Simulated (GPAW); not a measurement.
**SnTe (Fm-3m): one start, several treatments of the self-energy**

Aim: compare treatments of exchange, screening and correlation for the gap of SnTe (Fm-3m).

Main program and level: GPAW 26.7.0; PBE and many-body steps on it, plane waves.

Report form: the programs' logs are mostly left out.

The database entry behind the starting cell differs from later determinations by our own check (about 0.3 % short), so it need not match the best structure at ambient conditions.

### Step 1. The structure

It takes space group Fm-3m (No. 225, cubic). The conventional cell has a = 6.302 Å, b = 6.302 Å, c = 6.302 Å, α = 90.00°, β = 90.00°, γ = 90.00°. Sn has 6 Te at 3.15 Å nearest. Te has 6 Sn at 3.15 Å nearest. Farther neighbours and most contacts between anions are not listed.

Structure file:

```xyz
2
Lattice="0.0000 3.1508 3.1508 3.1508 0.0000 3.1508 3.1508 3.1508 0.0000" Properties=species:S:1:pos:R:3 pbc="T T T"
Sn    0.0000    0.0000    0.0000
Te    3.1508    3.1508    3.1508
```

The cell and positions come from the Crystallography Open Database and are kept as given unless a step says otherwise. Spin-orbit coupling is left out unless a step names it.

### Step 2. Empty states on the mesh, 4×4×4 mesh, 270 bands

This step: GPAW 26.7.0; DFT, PBE, plane waves, PAW.

The sums over transitions need many empty states on a uniform mesh; this step solves for them.

run.py

```python
import json
import numpy as np
from gpaw.mpi import world
from gpaw import GPAW

calc = GPAW('gs.gpw').fixed_density(kpts={'size': (4, 4, 4), 'gamma': True},
    parallel={'domain': 1, 'band': 1},
    txt='nscf.txt')
calc.diagonalize_full_hamiltonian(nbands=270)
calc.write('full.gpw', mode='all')
res = {}
kpts = calc.get_ibz_k_points()
res['kpts'] = kpts
res['eigenvalues'] = [calc.get_eigenvalues(kpt=k) for k in range(len(kpts))]
res['n_electrons'] = calc.get_number_of_electrons()

if world.rank == 0:
    with open('result.json', 'w') as f:
        json.dump(res, f, default=lambda x: x.tolist())
```

The run is started by

```
> mpirun -n 4 gpaw python run.py
```

Elapsed: 12 s, on 4 MPI ranks of Intel Xeon Platinum 8259CL at 2.50GHz (Skylake/Cascade Lake), shared host; peak memory 1.3 GiB.

Numbers from this step:

| Item | Value |
| --- | --- |
| gap | 0.1055 eV |
| k of the valence top | 0.5, 0.5, 0.5 |
| k of the conduction bottom | 0.5, 0.5, 0.5 |
| least direct gap | 0.1055 eV |
| k points computed | 8 |
| lowest point of the top converged band, above the valence top | 132.7945 eV |

On this mesh the gap is 0.105 eV.

### Step 3. G0W0, Godby-Needs plasmon pole

Now the one-shot GW correction: screening in the RPA, then the self-energy of the levels asked for.

This step: G0W0 with a vertex from the rALDA kernel on PBE, plane waves, PAW.

run.py

```python
import json
import numpy as np
from gpaw.mpi import world
from gpaw.response.g0w0 import G0W0

gw = G0W0('full.gpw',
    filename='gw',
    kpts=[0, 7],
    bands=(8, 12),
    ecut=150,
    nbands=260,
    integrate_gamma='WS',
    ppa=True,
    xc='rALDA',
    fxc_mode=None,
    fxc_modes=['GWP', 'GWS', 'GWG'],
    do_GW_too=True)
gw.calculate()
res = {mode: {k: v for k, v in r.items() if k != 'sigma_eskwn'}
       for mode, r in gw.all_results.items()}

if world.rank == 0:
    with open('result.json', 'w') as f:
        json.dump(res, f, default=lambda x: x.tolist())
```

The run is started by

```
> mpirun -n 4 gpaw python run.py
```

The job ended after 16 min (4 MPI ranks; peak memory 5.5 GiB).

Numbers from this step:

- gap with the vertex in the polarisability: 0.2318 eV
- gap with the vertex in the self-energy: 0.1479 eV
- gap with the vertex in both: 0.1636 eV
- G0W0 gap on the points computed: 0.2085 eV
- least direct G0W0 gap on the computed points: 0.2085 eV
- Z at the valence top: 0.7804
- Z at the conduction bottom: 0.7760
- starting gap on the mesh: 0.1055 eV
- k of the valence top: 0.5, 0.5, 0.5
- k of the conduction bottom: 0.5, 0.5, 0.5

The gap on the mesh goes from 0.11 eV to 0.21 eV, a correction of +0.10 eV.

### Step 4. G0W0 with rALDA vertex

run.py, as its differences from that of step 3:

```diff
@@ -9,4 +9,4 @@
     bands=(8, 12),
-    ecut=150,
-    nbands=260,
+    ecut=90,
+    nbands=121,
     integrate_gamma='WS',
@@ -14,5 +14,3 @@
     xc='rALDA',
-    fxc_mode=None,
-    fxc_modes=['GWP', 'GWS', 'GWG'],
-    do_GW_too=True)
+    fxc_mode='GWG')
 gw.calculate()
```

The run is started by

```
> mpirun -n 4 gpaw python run.py
```

Run time: 2.8 min. Hardware: 4 MPI ranks; peak memory 3 GiB; 11 min of CPU time.

Numbers from this step:

- quasiparticle gap on the points computed: 0.2016 eV
- least direct quasiparticle gap on the computed points: 0.2016 eV
- Z at the valence top: 0.7913
- Z at the conduction bottom: 0.7843
- starting gap on the mesh: 0.1055 eV
- k of the valence top: 0.5, 0.5, 0.5
- k of the conduction bottom: 0.5, 0.5, 0.5

Against G0W0 in GPAW (4×4×4 mesh, 260 bands, screening to 150 eV, Godby-Needs plasmon pole), the gap moves by −0.007 eV.

### Step 5. The runs together

Times are wall times on 4 MPI ranks of Intel Xeon Platinum 8259CL at 2.50GHz (Skylake/Cascade Lake), shared host, good to a factor of about two.

```tsv
run	mesh	bands	screening cutoff (eV)	DFT gap (eV)	gap on the mesh (eV)	direct (eV)	time
G0W0, Godby-Needs plasmon pole	4×4×4	260	150	0.105	0.208	0.208	16 min
G0W0 with rALDA vertex	4×4×4	121	90	0.105	0.202	0.202	2.8 min
```

### Step 6. Outcome

```json
{
 "G0W0, Godby-Needs plasmon pole": "0.208 eV",
 "G0W0 with rALDA vertex": "0.202 eV",
 "known limits": "not at the basis limit; model gap, bands may invert with spin-orbit coupling; no spin-orbit coupling; coarse k mesh"
}
```

In words: G0W0 with rALDA vertex: −0.007 eV against G0W0, Godby-Needs plasmon pole, at other bands or cutoff, so not like for like. With the rALDA kernel as a vertex the gap is 0.23 eV (in the polarisability), 0.15 eV (in the self-energy) and 0.16 eV (in both), against 0.21 eV without. Bands and cutoff are finite, so the gap is not at the basis limit. The miss can reach some tenths of an eV and take either sign; the mesh is an error of its own. These stock PAW sets were not made for GW; the filled d or f shell of Te lies in the frozen core, which bears on start and correction. In the G0W0 runs levels were corrected at 2 k points alone, so a gap called «on the mesh» is the least over those, and an edge elsewhere would be missed. The 4×4×4 mesh is coarse for this cell, which bears on the long-range parts of exchange and screening. With atoms this heavy and so narrow a gap, spin-orbit coupling can invert the bands. These scalar-relativistic gaps are then model values, not to be set against experiment, and a spin-orbit change taken from DFT can't simply be added.

[Paths, hosts, dates, memory and timing lines, banners, echoed tables and standing remarks are left out of the program output.]

[Logs are printed without paths, hosts, clocks, repeated set-up lines and the standing remarks that a program may print on its own settings, such as how far it seeks lower states.]

[Runs of the session that timed out or met a known fault of the program may be left out.]

[Hosts, paths, dates, database ids (printed as entryN), source tags and the programs' standing remarks are cut or masked in the printed files.]
